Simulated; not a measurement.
# The (211) face of fcc Sr (16-atom slab): surface electronic structure, part 3 of 3

Wanted: the bands by layer, the work function or ionisation potential, and valence spectra of the (211) face of fcc Sr (16-atom slab).

DFT, PBEsol, plane-wave PAW, default files, scalar-relativistic (the session's first sound run).

So far, work function, upper face (eV): step 3 (relaxation) 2.52; step 4 (layer-resolved bands, DOS and potential) 2.52.

## Step 5: With r²SCAN

This step: DFT, r2SCAN, plane-wave PAW, default files, scalar-relativistic.

The run is repeated with r²SCAN on the same cell, to see how much the levels hang on the functional.

input.yaml

```yaml
crystal:
  lattice:
    - [4.3025326315, 0.0, 0.0]
    - [-8.605065263, 10.5390095488, 0.0]
    - [0.0, 0.0, 31.6305127974]
  atoms:
    - { symbol: Sr, position: [0.0355910291, 0.0177955146, 0.7807588992] }
    - { symbol: Sr, position: [0.878536709, 0.6892683545, 0.7453122565] }
    - { symbol: Sr, position: [0.7012383309, 0.3506191654, 0.7096650903] }
    - { symbol: Sr, position: [0.5370936279, 0.018546814, 0.6710720769] }
    - { symbol: Sr, position: [0.3703159267, 0.6851579633, 0.6339106934] }
    - { symbol: Sr, position: [0.2083333337, 0.3541666668, 0.598167408] }
    - { symbol: Sr, position: [0.0416666667, 0.0208333333, 0.558900445] }
    - { symbol: Sr, position: [0.8749999997, 0.6874999998, 0.519633482] }
    - { symbol: Sr, position: [0.7083333337, 0.3541666668, 0.480366518] }
    - { symbol: Sr, position: [0.5416666667, 0.0208333333, 0.441099555] }
    - { symbol: Sr, position: [0.3749999997, 0.6874999998, 0.401832592] }
    - { symbol: Sr, position: [0.2130174067, 0.3565087033, 0.3660893066] }
    - { symbol: Sr, position: [0.0462397054, 0.0231198527, 0.3289279231] }
    - { symbol: Sr, position: [0.8820950024, 0.6910475012, 0.2903349097] }
    - { symbol: Sr, position: [0.7047966244, 0.3523983122, 0.2546877435] }
    - { symbol: Sr, position: [0.5477423042, 0.0238711521, 0.2192411008] }
kpoints:
  mp_grid: { grid: [12, 12, 1] }
scf:
  occupations: { method: fermi_dirac, width: 0.05 }
  n_extra_bands: 47
hamiltonian:
  xc: r2scan
  pseudopotentials: { kind: paw }
output:
  forces: true
  write_potential: true
  volumetric_format: []
  eigenstates:
    kpoints:
      - [0.5, 0.0, 0.0]
      - [0.45, 0.0, 0.0]
      - [0.4, 0.0, 0.0]
      - [0.35, 0.0, 0.0]
      - [0.3, 0.0, 0.0]
      - [0.25, 0.0, 0.0]
      # [... 27 more points ...]
      - [0.375, -0.375, 0.0]
      - [0.4375, -0.4375, 0.0]
    e_range: [-8.0, 4.0]
    unfold:
      supercell_matrix: [[1, 0, 0], [0, 1, 0], [0, 0, 1]]
      layers:
        axis: 3
        edges: [0.092781, 0.309631, 0.409609, 0.590391, 0.690368, 0.907217]
```

Command:

```console
> dft run input.yaml --threads 4 --pin off --max-ram 14336MiB --backend cpu --events-out ev --progress --plain --runs-dir out
```

The job ended after 9.8 min (4 threads of Arm Neoverse V2, shared host; peak memory 12 GiB; 39 min of CPU time).

Numbers from this step:

* free energy: -56879.4049 eV
* energy at zero smearing: -56879.3205 eV
* smearing term TS: 0.1687 eV
* Fermi energy: 2.240 eV
* work function, upper face: 2.509 eV
* work function, lower face: 2.509 eV

A(k,E), total over k along the path and E. Zero: Fermi level.

Values in eV⁻¹, 12 rows by 16 columns, each cell a mean:
```
10.3 11.5 13.3 15.4 17.2 17.3 13.6 10.9 10.4 11.9 14.3 16.3 17.0 13.7 11.7 11.8
11.0 10.4 11.9 12.1 11.1 11.2 10.2 10.2 10.6 11.8 12.6 11.8 11.2 12.4 10.8  9.8
15.9 16.9 14.5 12.9 12.9 11.1 15.1 17.0 17.7 16.0 12.7 12.3 13.1 14.5 16.8 17.2
13.6 12.6 10.5  7.4  6.0  8.2 11.2 12.8 10.8  9.5  9.6  7.5  5.9  7.2 11.4 12.4
 8.8  5.8  4.8  5.8  5.8  5.5  8.5  8.1  7.4  5.9  5.1  5.7  5.9  6.1  5.5  8.7
 2.7  4.3  4.0  4.6  5.7  4.1  2.6  3.2  3.4  4.2  3.7  4.6  5.9  4.9  4.6  2.9
 0.6  1.5  3.7  3.5  2.9  4.0  1.7  0.7  1.9  3.0  4.3  3.6  2.8  2.9  2.0  0.6
 0.3  0.3  0.6  1.7  2.1  2.1  0.8  0.3  0.4  0.6  1.0  1.9  2.1  1.5  0.4  0.3
 0.2  0.2  0.2  0.3  0.4  0.3  0.2  0.2  0.2  0.2  0.3  0.3  0.4  0.3  0.2  0.2
 0.1  0.1  0.1  0.2  0.2  0.2  0.1  0.1  0.1  0.1  0.1  0.2  0.2  0.1  0.1  0.1
 0.1  0.1  0.1  0.1  0.1  0.1  0.1  0.1  0.1  0.1  0.1  0.1  0.1  0.1  0.1  0.1
 0.1  0.1  0.1  0.1  0.1  0.1  0.1  0.1  0.1  0.1  0.1  0.1  0.1  0.1  0.1  0.1
```
Columns: k along the path (Å⁻¹) from 0 to 3.18 (not evenly spaced); rows upwards: E (eV) from -7.7 to 3.07.

Peaks of A(k,E) at the labelled points: for each region the eleven nearest the zero at most, each over 6 % of that point's highest, and the highest may be left out; weight and spread sum the levels within three half widths or 0.3 eV, so near peaks share levels. Peaks of the spectral function, the first 40 of 93 rows:

```
point  weight on  E (eV)  A (1/eV)  weight near the peak  rms spread of levels (eV)
(½,0)      total   -1.28     7.571                     6                      0.207
(½,0)      total   -0.48     15.51                    16                       0.31
(½,0)      total    0.52     17.88                    22                      0.329
(½,0)      total    1.68     12.85                    12                      0.265
(½,0)      total     2.4     10.04                    12                       0.36
(½,0)      total     2.9     11.93                    12                      0.268
(½,0)        top   -0.44     2.793                 2.978                      0.326
(½,0)        top    0.58     4.029                 4.717                      0.306
(½,0)        top    2.04     3.049                 4.034                      0.338
(½,0)        top     2.4      3.55                 4.211                      0.333
(½,0)        top    2.82     2.907                 3.272                      0.252
(½,0)     middle   -1.38     2.202                 1.842                      0.231
(½,0)     middle   -0.48     4.456                  4.76                      0.316
(½,0)     middle     0.5     4.875                  6.15                      0.345
(½,0)     middle    0.98     4.628                 5.199                      0.317
(½,0)     middle    1.66     3.684                 3.621                      0.279
(½,0)     middle    3.02     3.542                 2.475                      0.114
    Γ      total   -3.52     2.797                     3                      0.314
    Γ      total      -3     2.657                     3                       0.44
    Γ      total    -1.9     6.914                     8                      0.324
    Γ      total   -1.42     6.127                     8                      0.373
    Γ      total   -0.88     6.363                     7                      0.296
    Γ      total     0.8     14.31                    17                      0.313
    Γ      total     2.7     24.05                    22                      0.216
    Γ        top    -3.5     0.541                 0.585                      0.296
    Γ        top      -3     0.642                 0.753                       0.43
    Γ        top   -1.86     1.308                 1.521                      0.348
    Γ        top   -1.42     1.366                 1.732                      0.359
    Γ        top   -0.96     1.293                 1.461                      0.291
    Γ        top    0.56     2.897                 3.708                      0.336
    Γ        top    1.14     2.989                 3.813                       0.34
    Γ        top    2.62     4.199                 4.162                      0.246
    Γ     middle   -3.74      0.88                 0.535                        0.1
    Γ     middle      -3     0.828                 0.676                      0.365
    Γ     middle   -2.12     2.025                 1.626                      0.203
    Γ     middle   -1.42     1.818                 2.054                      0.347
    Γ     middle   -0.86     1.878                 2.112                      0.302
    Γ     middle    0.82     4.271                 4.264                      0.273
    Γ     middle    1.56     3.088                 3.197                      0.311
    Γ     middle    2.74     6.762                 5.546                      0.174
```

The planar mean, electrostatic potential oscillates, so the rows of the table below give means over windows of 1.19 Å about each position, cut where the curve ends. Its first 14 maxima inside the range that stand out by 2 % of the span (Å: eV): 7.5: -4.14, 8.7: -4.02, 9.8: -3.22, 10.9: -3.52, 12.1: -3.84, 13.3: -3.07, 14.6: -3.06, 15.8: -3.04, 17.0: -3.06, 18.3: -3.07, 19.5: -3.84, 20.7: -3.52, 21.9: -3.22, 22.9: -4.02. Its first 14 minima: 7.0: -4.86, 8.0: -5.44, 9.1: -5.03, 10.4: -4.92, 11.6: -5.10, 12.7: -5.01, 14.0: -4.81, 15.2: -4.82, 16.5: -4.82, 17.7: -4.81, 19.0: -5.01, 20.0: -5.10, 21.2: -4.92, 22.5: -5.03.

From the Fermi level. Planar mean, electrostatic potential against z; means over each step:

```
z (Å)  planar mean, electrostatic potential (eV)
 0.59                                       2.51
 1.78                                       2.51
 2.97                                       2.50
 4.17                                       2.41
 5.35                                       1.77
 6.54                                      -2.36
 7.73                                      -4.76
 8.93                                      -4.51
10.12                                      -4.09
11.30                                      -4.32
12.49                                      -4.38
13.69                                      -3.97
14.88                                      -3.95
16.06                                      -3.95
17.25                                      -3.92
18.44                                      -4.01
19.63                                      -4.49
20.82                                      -4.24
22.01                                      -4.12
23.20                                      -4.70
24.39                                      -4.42
25.58                                     0.0635
26.77                                       2.18
27.96                                       2.47
29.15                                       2.50
30.34                                       2.51
```

Levels are drawn here with a half width of 0.2 eV, so heights of A(k,E) don't compare between steps with other widths.

The two runs compared:

```
                      quantity  this run  base run  difference
work function, upper face (eV)    2.5086    2.5235     -0.0149
work function, lower face (eV)    2.5086    2.5235     -0.0149
```

## Step 6: Constant-energy maps

This step: DFT, PBEsol, plane-wave PAW, default files, scalar-relativistic.

Analysers record intensity over the zone at fixed energy, so the same weights are taken on a square grid of wave vectors.

Changes to input.yaml since step 5:

```diff
@@ -28,3 +28,3 @@
 hamiltonian:
-  xc: r2scan
+  xc: pbesol
   pseudopotentials: { kind: paw }
@@ -36,12 +36,12 @@
     kpoints:
-      - [0.5, 0.0, 0.0]
-      - [0.45, 0.0, 0.0]
-      - [0.4, 0.0, 0.0]
-      - [0.35, 0.0, 0.0]
-      - [0.3, 0.0, 0.0]
-      - [0.25, 0.0, 0.0]
-      # [... 27 more points ...]
-      - [0.375, -0.375, 0.0]
-      - [0.4375, -0.4375, 0.0]
-    e_range: [-8.0, 4.0]
+      - [0.1995046, -0.3598145, 0.0]
+      - [0.2795542, 0.4800865, 0.0]
+      - [0.3596037, 0.3199874, 0.0]
+      - [0.4396533, 0.1598883, 0.0]
+      - [-0.4802972, -0.0002107, 0.0]
+      - [-0.4002477, -0.1603098, 0.0]
+      # [... 113 more points ...]
+      - [-0.0800495, 0.1600991, 0.0]
+      - [0.0, 0.0, 0.0]
+    e_range: [-3.0, 1.5]
     unfold:
```

Run time: 9.8 min. Hardware: 4 threads; peak memory 11 GiB.

Numbers from this step:

* free energy: -55872.9755 eV
* energy at zero smearing: -55872.8922 eV
* smearing term TS: 0.1666 eV
* Fermi energy: 2.166 eV
* work function, upper face: 2.523 eV
* work function, lower face: 2.523 eV

A(k, E = +0.00 eV), top over kx and ky. Zero: Fermi level; centre [0, 0, 0]; axes [1, 0, 0], [0, 1, 0].

Ten even steps from '0' (1.15 eV⁻¹) to '9' (2.94 eV⁻¹):
```
057778710000017877750
258898741121147898852
579989965666569989975
469899855555558998964
158888730111037888851
057778710000017877750
258898731111137898852
579989955666559989975
569999955555559999965
158888730111037888851
057778710000017877750
158888730111037888851
569999955555559999965
579989955666559989975
258898731111137898852
057778710000017877750
158888730111037888851
469899855555558998964
579989965666569989975
258898741121147898852
057778710000017877750
```
Columns: kx (Å⁻¹) from -1.17 to 1.17; rows upwards: ky (Å⁻¹) from -1.17 to 1.17.

A(k, E = -0.50 eV), top over kx and ky. Zero: Fermi level; centre [0, 0, 0]; axes [1, 0, 0], [0, 1, 0].

Ten even steps from '0' (0.63 eV⁻¹) to '9' (2.99 eV⁻¹):
```
345898433000334898543
334756332111233657433
212545221121122545212
222545221222122545222
335767332111233767533
345898343000343898543
334766331111133667433
222545221222122545222
222545221222122545222
335767331111133767533
345898343000343898543
335767331111133767533
222545221222122545222
222545221222122545222
334766331111133667433
345898343000343898543
335767332111233767533
222545221222122545222
212545221121122545212
334756332111233657433
345898433000334898543
```
Columns: kx (Å⁻¹) from -1.17 to 1.17; rows upwards: ky (Å⁻¹) from -1.17 to 1.17.

Levels are drawn here with a half width of 0.15 eV, so heights of A(k,E) don't compare between steps with other widths.

In the map at +0.00 eV the intensity peaks 1.32 Å⁻¹ from the map's centre (the map runs past the first zone), and 100 % of the points pass 30 % of that peak; the grid step of 0.12 Å⁻¹ is coarse against sharp contours.

## Step 7: Other settings: scf.convergence.dr2_threshold = 1e-09

This step: DFT, PBEsol, plane-wave PAW, default files, scalar-relativistic; changed: scf.convergence.dr2_threshold = 1e-09.

Some settings are changed to see whether the read-outs move.

Changes to input.yaml since step 6:

```diff
@@ -27,2 +27,3 @@
   n_extra_bands: 47
+  convergence: { dr2_threshold: 1.0e-09 }
 hamiltonian:
@@ -34,18 +35,6 @@
   volumetric_format: []
-  eigenstates:
-    kpoints:
-      - [0.1995046, -0.3598145, 0.0]
-      - [0.2795542, 0.4800865, 0.0]
-      - [0.3596037, 0.3199874, 0.0]
-      - [0.4396533, 0.1598883, 0.0]
-      - [-0.4802972, -0.0002107, 0.0]
-      - [-0.4002477, -0.1603098, 0.0]
-      # [... 113 more points ...]
-      - [-0.0800495, 0.1600991, 0.0]
-      - [0.0, 0.0, 0.0]
-    e_range: [-3.0, 1.5]
-    unfold:
-      supercell_matrix: [[1, 0, 0], [0, 1, 0], [0, 0, 1]]
-      layers:
-        axis: 3
-        edges: [0.092781, 0.309631, 0.409609, 0.590391, 0.690368, 0.907217]
+  dos:
+    projected: true
+    de: 0.05
+    e_range: [-30, 12]
+    method: { smearing: { sigma: 0.15, scheme: gaussian } }
```

Wall time 3 min (4 threads); peak memory 7.4 GiB.

This step gave:

- share of occupied states in no projected shell: 0.0553 of the occupied states in the window
- work function, upper face: 2.524 eV
- work function, lower face: 2.524 eV

Side by side:

```
                               quantity  this run  base run  difference
         work function, upper face (eV)    2.5236    2.5235      1.0e-4
         work function, lower face (eV)    2.5236    2.5235      1.0e-4
DOS at the Fermi level (states/eV/cell)    20.921    20.921     -2.0e-4
```

The work function move by 0.00 eV at most against the base run, and the converged energy is the same to the last digits.

## Step 8: Results

| Quantity | Value |
| --- | --- |
| work function | 2.52 eV |

The Fermi level of the (211) face of fcc Sr (16-atom slab) lies 2.52 eV below the vacuum. Only the strongest levels a point were stored, too few to count surface states. At 21.2 eV the valence spectrum has its highest listed peak within 10.8 eV at 0.1 eV (Sr 4d*). At 1486.7 eV the valence spectrum has its highest listed peaks within 13 eV at 0.1 eV (Sr 4d*) and 0.6 eV (Sr 5s), and the deeper Sr 4p line at 18.5 eV is higher still (without the spin–orbit splitting that a measurement shows). The shell named is the one with most of the intensity, cross sections included, not always the one with most states there. With r²SCAN, the work function stays within 0.02 eV.

[Logs are printed without paths, hosts, clocks, repeated set-up lines and the standing remarks that a program may print on its own settings, such as how far it seeks lower states.]

[Hosts, paths, dates, database ids (printed as entryN), source tags and the programs' standing remarks are cut or masked in the printed files.]

[Maps of the electrostatic potential energy from the program leave out the sawtooth potential of an applied field or a dipole correction, so their vacuum need not be flat; work functions include it.]
